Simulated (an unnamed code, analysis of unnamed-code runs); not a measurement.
# Sn_S in monolayer ReS2: energy, spin and levels, part 2 of 2

We look for the structure, spin, formation energy and gap states of neutral Sn_S in monolayer ReS2. Model: a cell of 48 host atoms with 1 S taken out and 1 Sn put in.

unnamed code; plane-wave PAW DFT, PBE; supercells relaxed in a periodic cell with vacuum, the primitive cell and the final single points with the Coulomb interaction cut along the normal.

So far, gap on the k-mesh (eV): step 4 (band edges against the vacuum level) 1.43.

## 5. Relaxing the neutral defect

Level of this step: plane-wave PAW DFT, PBE, fully periodic cell with vacuum; relaxation of a defect in a monolayer at fixed charge, a uniform background where charged; PAW set soft_1 (unnamed code).

Atoms start from random displacements, so no symmetry is imposed. The relaxation runs in a plain periodic cell, 17 Å high against 34 Å with the cut-off, with 14 Å between the perfect sheet and its image; that is cheaper, but a defect with a dipole feels the field of its images there. Several total moments are run in turn (0 without spin polarisation, the others held), because an open shell can settle in more than one spin state.

q0.relax/input.yaml

```yaml
crystal:
  lattice:
    - [13.0214917, 0.00684139, 0.0]
    - [-6.18615246, 11.21942633, 0.0]
    - [0.0, 0.0, 17.0]
  atoms:
    - { symbol: Re, position: [6.937e-05, -0.00018326, 0.49674212] }
    - { symbol: Re, position: [0.18789246, 0.43855036, 0.50325785] }
    - { symbol: Re, position: [0.48708004, 0.21336524, 0.49917766] }
    - { symbol: Re, position: [0.2008817, 0.22500182, 0.50082231] }
    - { symbol: S, position: [0.29594899, 0.12743914, 0.43038166] }
    - { symbol: S, position: [0.31085966, 0.3960537, 0.42036565] }
    - { symbol: S, position: [0.37710236, 0.04231363, 0.57963449] }
    - { symbol: S, position: [0.14568765, 0.06070226, 0.59235092] }
    - { symbol: S, position: [0.39201297, 0.31092804, 0.56961848] }
    - { symbol: S, position: [0.06443842, 0.14652373, 0.39709146] }
    - { symbol: S, position: [0.12352341, 0.29184336, 0.60290854] }
    - { symbol: S, position: [0.04227413, 0.37766482, 0.40764912] }
    - { symbol: Re, position: [6.937e-05, 0.49981674, 0.49674212] }
    - { symbol: Re, position: [0.18789246, 0.93855036, 0.50325785] }
    - { symbol: Re, position: [0.48708004, 0.71336524, 0.49917766] }
    - { symbol: Re, position: [0.2008817, 0.72500182, 0.50082231] }
    - { symbol: S, position: [0.29594899, 0.62743914, 0.43038166] }
    - { symbol: S, position: [0.31085966, 0.8960537, 0.42036565] }
    - { symbol: S, position: [0.37710236, 0.54231363, 0.57963449] }
    - { symbol: S, position: [0.14568765, 0.56070226, 0.59235092] }
    - { symbol: S, position: [0.39201297, 0.81092804, 0.56961848] }
    - { symbol: S, position: [0.06443842, 0.64652373, 0.39709146] }
    - { symbol: S, position: [0.12352341, 0.79184336, 0.60290854] }
    - { symbol: S, position: [0.04227413, 0.87766482, 0.40764912] }
    - { symbol: Re, position: [0.50006937, -0.00018326, 0.49674212] }
    - { symbol: Re, position: [0.68789246, 0.43855036, 0.50325785] }
    - { symbol: Re, position: [0.98708004, 0.21336524, 0.49917766] }
    - { symbol: Re, position: [0.7008817, 0.22500182, 0.50082231] }
    - { symbol: S, position: [0.79594899, 0.12743914, 0.43038166] }
    - { symbol: S, position: [0.81085966, 0.3960537, 0.42036565] }
    - { symbol: S, position: [0.87710236, 0.04231363, 0.57963449] }
    - { symbol: S, position: [0.64568765, 0.06070226, 0.59235092] }
    - { symbol: S, position: [0.89201297, 0.31092804, 0.56961848] }
    - { symbol: S, position: [0.56443842, 0.14652373, 0.39709146] }
    - { symbol: S, position: [0.62352341, 0.29184336, 0.60290854] }
    - { symbol: S, position: [0.54227413, 0.37766482, 0.40764912] }
    - { symbol: Re, position: [0.50006937, 0.49981674, 0.49674212] }
    - { symbol: Re, position: [0.68789246, 0.93855036, 0.50325785] }
    - { symbol: Re, position: [0.98708004, 0.71336524, 0.49917766] }
    - { symbol: Re, position: [0.7008817, 0.72500182, 0.50082231] }
    - { symbol: S, position: [0.79594899, 0.62743914, 0.43038166] }
    - { symbol: S, position: [0.81085966, 0.8960537, 0.42036565] }
    - { symbol: S, position: [0.87710236, 0.54231363, 0.57963449] }
    - { symbol: Sn, position: [0.64568765, 0.56070226, 0.59235092] }
    - { symbol: S, position: [0.89201297, 0.81092804, 0.56961848] }
    - { symbol: S, position: [0.56443842, 0.64652373, 0.39709146] }
    - { symbol: S, position: [0.62352341, 0.79184336, 0.60290854] }
    - { symbol: S, position: [0.54227413, 0.87766482, 0.40764912] }
basis:
  ecutwfc: 420
  xc_grid: 2
hamiltonian:
  xc: pbe
  pseudopotentials: { kind: paw, paw: { folder: soft_1 } }
kpoints:
  mp_grid: { grid: [2, 2, 1] }
scf:
  occupations: { method: fixed }
  max_iter: 80
output:
  forces: true
relax:
  f_tol: 0.02
  max_steps: 80
  random_displacement: { amplitude: 0.03, seed: 6985 }
```

Started as:

```console
> dft run input.yaml --threads 32 --pin off --max-ram 84787MiB --backend cuda --events-out ev --progress --plain --runs-dir out --max-vram 78GiB
```

Numbers of over 12 decimals in the logs are rounded to 6 here.

What it wrote:

```text
[... repeated set-up lines and file paths are left out, and long positions are rounded to six places ...]
[...]
Crystal: 48 atoms, lattice volume = 2484.312 Å³
Basis set: ecut = 420 eV, 48545 PW (Γ), exchange–correlation on 180×180×240 points (8 copies of the dense FFT grid, shifted against one another)
Bands: 268, of which v1, the nominal top of the filled ones, is band 220 counted from 1 (219 counted from 0)
Symmetry: 1 space group operations
k-points: 4
[...]
SCF iter   1: F=—  HF=-207925.222943 eV  |F-HF|=—  |Δ(HF+E_count)|=         —  Δρ=2.81e-2  dr2=2.42e1  ethr=3.10e-3  ⟨swp⟩=5.2  Hψ=4379  notcnv=0  defer=168
[...]
SCF iter   2: F=—  HF=-207920.471486 eV  |F-HF|=—  |Δ(HF+E_count)|=    4.75e0  Δρ=1.56e-2  dr2=1.25e1  ethr=3.10e-3  ⟨swp⟩=3.8  Hψ=1845  notcnv=0  defer=171
[...]
SCF iter  13: F=-207918.906831 eV  HF=-207918.906834 eV  |F-HF|=2.69e-6  |Δ(HF+E_count)|=   2.86e-7  Δρ=1.57e-5  dr2=8.12e-6  ethr=2.27e-9  ⟨swp⟩=3.0  Hψ=3989  notcnv=0
SCF 1 converged in 13 iterations: F = -207918.906831 eV  dr2 = 8.12e-6
[...]
relax step   1: F+E_penalty+E_count = -207918.90683102 eV  Δ(F+E_penalty+E_count) = +0.000e0 eV  max|allowed force component| = 8.538e0 eV/Å  Δτ_max = 0.0000 Å  (13 SCF iters, dr2 threshold 1.00e-5 eV, accepted)
[...]
relax step   2: F+E_penalty+E_count = -207921.05685119 eV  Δ(F+E_penalty+E_count) = -2.150e0 eV  max|allowed force component| = 2.551e0 eV/Å  Δτ_max = 0.1908 Å  (26 SCF iters, dr2 threshold 1.00e-4 eV, accepted)
relax step   3: F+E_penalty+E_count = -207921.65999800 eV  Δ(F+E_penalty+E_count) = -6.031e-1 eV  max|allowed force component| = 2.124e0 eV/Å  Δτ_max = 0.1949 Å  (14 SCF iters, dr2 threshold 1.00e-4 eV, accepted)
[...]
relax step   4: F+E_penalty+E_count = -207922.07108095 eV  Δ(F+E_penalty+E_count) = -4.111e-1 eV  max|allowed force component| = 7.092e-1 eV/Å  Δτ_max = 0.1953 Å  (9 SCF iters, dr2 threshold 1.00e-4 eV, accepted)
[...]
SCF 5 converged in 8 iterations: F = -207922.220907 eV  dr2 = 3.55e-5
[...]
SCF 6 converged in 8 iterations: F = -207922.381701 eV  dr2 = 3.52e-5
[...]
SCF 7 converged in 7 iterations: F = -207922.454064 eV  dr2 = 7.97e-5
[...]
SCF 8 converged in 6 iterations: F = -207922.491849 eV  dr2 = 3.78e-5
[...]
SCF 9 converged in 8 iterations: F = -207922.462259 eV  dr2 = 9.87e-6
[...]
SCF 10 converged in 11 iterations: F = -207922.505882 eV  dr2 = 9.84e-8
[...]
SCF 11 converged in 8 iterations: F = -207922.506554 eV  dr2 = 7.04e-8
[...]
SCF 12 converged in 7 iterations: F = -207922.506808 eV  dr2 = 4.28e-8
[...]
SCF converged after 7 iterations
[...]
--- Relaxed structure (12 steps of the walk, 11 accepted, 0 SCFs on fresh bases) ---
  F+E_penalty+E_count = -207922.50680810 eV   max|allowed force component| = 5.728e-3 eV/Å
  atoms:
    - { symbol: Re, position: [-0.000887, -0.002435, 0.495666] }
    - { symbol: Re, position: [0.186448, 0.437752, 0.501832] }
    [... 6 atoms left out ...]
    - { symbol: S, position: [0.392712, 0.312187, 0.567345] }
    [... 16 atoms left out ...]
    - { symbol: Re, position: [0.689636, 0.450444, 0.502251] }
    [... 8 atoms left out ...]
    - { symbol: S, position: [0.626063, 0.299857, 0.602039] }
    [... 1 atom left out ...]
    - { symbol: Re, position: [0.496646, 0.498605, 0.491861] }
    [... 2 atoms left out ...]
    - { symbol: Re, position: [0.703430, 0.716484, 0.498727] }
    - { symbol: S, position: [0.801919, 0.630026, 0.424102] }
    [... 1 atom left out ...]
    - { symbol: S, position: [0.875081, 0.546384, 0.577910] }
    - { symbol: Sn, position: [0.613770, 0.542070, 0.635943] }
    - { symbol: S, position: [0.889217, 0.804353, 0.568607] }
    [... 1 atom left out ...]
    - { symbol: S, position: [0.623475, 0.782183, 0.602812] }
    [... 1 atom left out ...]
```

Run time: 13 s. Hardware: 1 × NVIDIA GB200 with 32 threads of Arm Neoverse V2, shared host; peak memory 1.6 GiB.

In the next tables energies count from the displaced start, and moves from the positions in the input.

The steps of the relaxation:

```
step  energy less that of the first step (eV)  largest force component (eV/Å)
   1                                   0.0000                          8.5383
   2                                  -2.1500                          2.5508
   3                                  -2.7532                          2.1240
   4                                  -3.1643                          0.7092
   5                                  -3.3141                          0.7831
   6                                  -3.4749                          0.7216
   7                                  -3.5472                          0.4809
   8                                  -3.5850                          0.2219
   9                                  -3.5554                          0.3762
  10                                  -3.5991                          0.0530
  11                                  -3.5997                          0.0302
  12                                  -3.6000                          0.0057
```

Relaxation step 9 was tried and not accepted.

The atoms that moved most (Å, from the sites as typed, ahead of the random displacement, the mean shift of all atoms taken out):

```
atom      dx      dy      dz  length
Sn44  -0.303  -0.208   0.742   0.828
Re26  -0.054   0.135  -0.016   0.146
Re40   0.083  -0.094  -0.034   0.130
 S41   0.059   0.031  -0.105   0.125
 S47   0.056  -0.107   0.000   0.121
 S35  -0.019   0.092  -0.013   0.095
Re37  -0.040  -0.012  -0.082   0.092
 S43  -0.054   0.047  -0.028   0.077
```

The atoms nearest to the centre after the run:

```
atom  distance (Å)
Sn44         0.827
Re26         2.334
Re40         2.374
Re37         2.414
 S47         2.993
 S43         3.090
 S45         3.227
 S35         3.231
```

All neutral relaxations:

```
moment (μB)  filling    outcome  structures computed  largest displacement from the input (Å)  added thickness (Å)  time
          0    fixed  converged                   12                                     0.83                 0.62  13 s
          2  smeared  converged                    8                                     0.71                 0.56  20 s
```

With the common shift of the atoms taken out, the largest displacement is 0.83 Å, and the sheet with its defect is 0.62 Å thicker than the perfect one.

## 6. Energies and states on the vacuum scale

Single points with the cut-off give energies without the images along the normal, and levels against the vacuum; the images in the plane remain.

The cell differs from the one that the last finished run ended in (c 17.000 → 34.000 Å).

q0.point.pbe/input.yaml

```yaml
crystal:
  lattice:
    - [13.0214917, 0.00684139, 0.0]
    - [-6.18615246, 11.21942633, 0.0]
    - [0.0, 0.0, 34.0]
  atoms:
    - { symbol: Re, position: [-0.00088655, -0.00243479, 0.49783281] }
    - { symbol: Re, position: [0.18644839, 0.43775193, 0.50091605] }
[... 23 atom lines left out ...]
    - { symbol: Re, position: [0.6896355, 0.45044359, 0.50112574] }
[... 10 atom lines left out ...]
    - { symbol: Re, position: [0.4966458, 0.49860491, 0.49593067] }
[... 2 atom lines left out ...]
    - { symbol: Re, position: [0.70342983, 0.7164841, 0.49936355] }
[... 2 atom lines left out ...]
    - { symbol: S, position: [0.87508053, 0.54638387, 0.53895523] }
    - { symbol: Sn, position: [0.61377006, 0.54206963, 0.56797158] }
[... 2 atom lines left out ...]
    - { symbol: S, position: [0.62347453, 0.78218303, 0.55140576] }
    - { symbol: S, position: [0.54635995, 0.87955034, 0.45439038] }
  periodic: [true, true, false]
basis:
  ecutwfc: 420
  xc_grid: 2
hamiltonian:
  xc: pbe
  pseudopotentials: { kind: paw, paw: { folder: soft_1 } }
kpoints:
  mp_grid: { grid: [2, 2, 1] }
scf:
  occupations: { method: fixed }
  max_iter: 80
output:
  forces: true
  eigenvalues: true
  eigenstates: { localisation: true }
  populations: true
  band_densities: [{ bands: [v1, v1] }, { bands: [c1, c1] }]
  dos: { e_range: [-4, 4], de: 0.05, method: smearing }
  write_density: true
  write_potential: true
  volumetric_format: npy
checkpoint:
  write: "../q0.point.pbe.run"
  compress: false
  write_wavefunctions: false
  write_every: 100000
```

What it wrote:

```text
[...]
Crystal: 48 atoms, lattice volume = 4968.624 Å³
Basis set: ecut = 420 eV, 97057 PW (Γ), exchange–correlation on 180×180×480 points (8 copies of the dense FFT grid, shifted against one another)
Bands: 268, of which v1, the nominal top of the filled ones, is band 220 counted from 1 (219 counted from 0)
[...]
k-points: 4
[...]
SCF iter  17: F=—  HF=-207922.506106 eV  |F-HF|=—  |Δ(HF+E_count)|=   1.64e-7  Δρ=2.19e-6  dr2=8.03e-7  ethr=2.24e-10  ⟨swp⟩=3.0  Hψ=1830  notcnv=0  defer=183
SCF iter  18: F=-207922.506106 eV  HF=-207922.506106 eV  |F-HF|=1.41e-8  |Δ(HF+E_count)|=   4.37e-8  Δρ=6.94e-7  dr2=4.09e-8  ethr=2.27e-11  ⟨swp⟩=36.2  Hψ=15953  notcnv=0
SCF 1 converged in 18 iterations: F = -207922.506106 eV  dr2 = 4.09e-8
[...]
SCF converged after 18 iterations
Free energy (F): -207922.506106 eV
[...]
Fermi energy:    -5.248375 eV
[...]
--- Löwdin populations: 48 sites ---
[...]
spilling = 0.008768 (of n_electrons = 440.000000)
--- Band densities, each state counted as filled ---
[...]
```

Wall time 7.5 s (1 × NVIDIA GB200 with 32 threads); peak memory 4.7 GiB; 79 s of CPU time.

With the cut-off the largest force on the relaxed structure is 0.008 eV/Å, so the structure stays at rest.

States next to the filling edge at the first k-point, on the run's own zero (eigenstates.tsv). The participation number counts the atoms that a state is spread over, of 48; bands count from 0.

| spin | band | energy (eV) | occupation | participation | largest share on | share |
| --- | --- | --- | --- | --- | --- | --- |
| both | 214 | -6.078 | 2.00 | 26.8 | Re37 | 0.09 |
| both | 215 | -6.031 | 2.00 | 33.9 | Re14 | 0.06 |
| both | 216 | -5.993 | 2.00 | 23.3 | Re26 | 0.10 |
| both | 217 | -5.826 | 2.00 | 25.9 | Re37 | 0.09 |
| both | 218 | -5.666 | 2.00 | 27.5 | Re40 | 0.06 |
| both | 219 | -5.337 | 2.00 | 10.9 | Re37 | 0.24 |
| both | 220 | -4.684 | 0.00 | 13.5 | Re40 | 0.16 |
| both | 221 | -4.231 | 0.00 | 23.1 | Re14 | 0.09 |
| both | 222 | -4.078 | 0.00 | 26.4 | Re14 | 0.07 |
| both | 223 | -4.006 | 0.00 | 26.7 | Re38 | 0.08 |
| both | 224 | -3.913 | 0.00 | 20.4 | Re25 | 0.11 |

Under PBE at the first k-point of a 2×2×1 Γ-centred mesh, the highest filled state is spread over 11 of 48 atoms, and the lowest empty one, 0.65 eV above it, is spread over 13 of 48 atoms.

Formation energy from total energies, with S (S12 rings, Pnnm; not the stable S8 form) and Sn (alpha-Sn (diamond)) as references:

```csv
total moment (μB),formation energy (eV)
0,2.43
2,2.68
```

At the limits that the elements set: 1.54 eV (Re-rich) and 2.43 eV (S-rich); other compounds of these elements are not counted.

Levels in the gap that spread over about a quarter of the atoms at most (wider ones, and those within about 0.1 eV of an edge, are left out):

| spin | occupation | above the perfect sheet's valence top (eV) | atoms it spreads over |
| --- | --- | --- | --- |
| both | 2.00 | 0.48 | 10.9 |
| both | 0.00 | 1.13 | 13.5 |

## 7. Outcome

- valence top of the perfect sheet below vacuum: 5.82 eV
- gap of the perfect sheet (PBE), on this mesh alone: 1.43 eV
- largest displacement, common shift taken out: 0.83 Å
- atoms nearest to the centre: Sn 0.83, Re 2.33, Re 2.37, Re 2.41, S 2.99, S 3.09 Å
- formation energy, elements as references (PBE): 2.43 eV
- moment of the lowest state among those obtained: 0 μB
- levels over 0.1 eV inside the gap, on about a quarter of the atoms or fewer: 2
- further levels over 0.1 eV inside the gap, spread wider: 1

**Reading.** Under PBE the neutral defect costs 2.43 eV against the perfect sheet and the elements' reference phases, lowest with the moment held at 0 μB; the state with 2 μB lies 0.26 eV higher. 2 localised Kohn–Sham levels lie inside the gap, counting those on about a quarter of the atoms or fewer and clear of the band edges; the highest filled one is 0.48 eV above the valence top; the lowest empty one is 0.30 eV below the conduction bottom. 1 more level lies inside the gap, spread over more atoms. What this leaves open: the images lie 12.8 Å apart in the plane; semilocal functionals make the gap too small and spread bound carriers; Kohn–Sham levels are not transition levels, and excitons, strong in sheets, are left out; spin–orbit coupling, which matters for the heavy atoms here, is left out; a free-standing sheet, no substrate.

[Logs are printed without paths, hosts, clocks, repeated set-up lines and the standing remarks that a program may print on its own settings, such as how far it seeks lower states.]

[Hosts, paths, dates, database ids (printed as entryN), source tags and the programs' standing remarks are cut or masked in the printed files.]

[Maps of the electrostatic potential energy from the unnamed code leave out the sawtooth potential of an applied field or a dipole correction, so their vacuum need not be flat.]
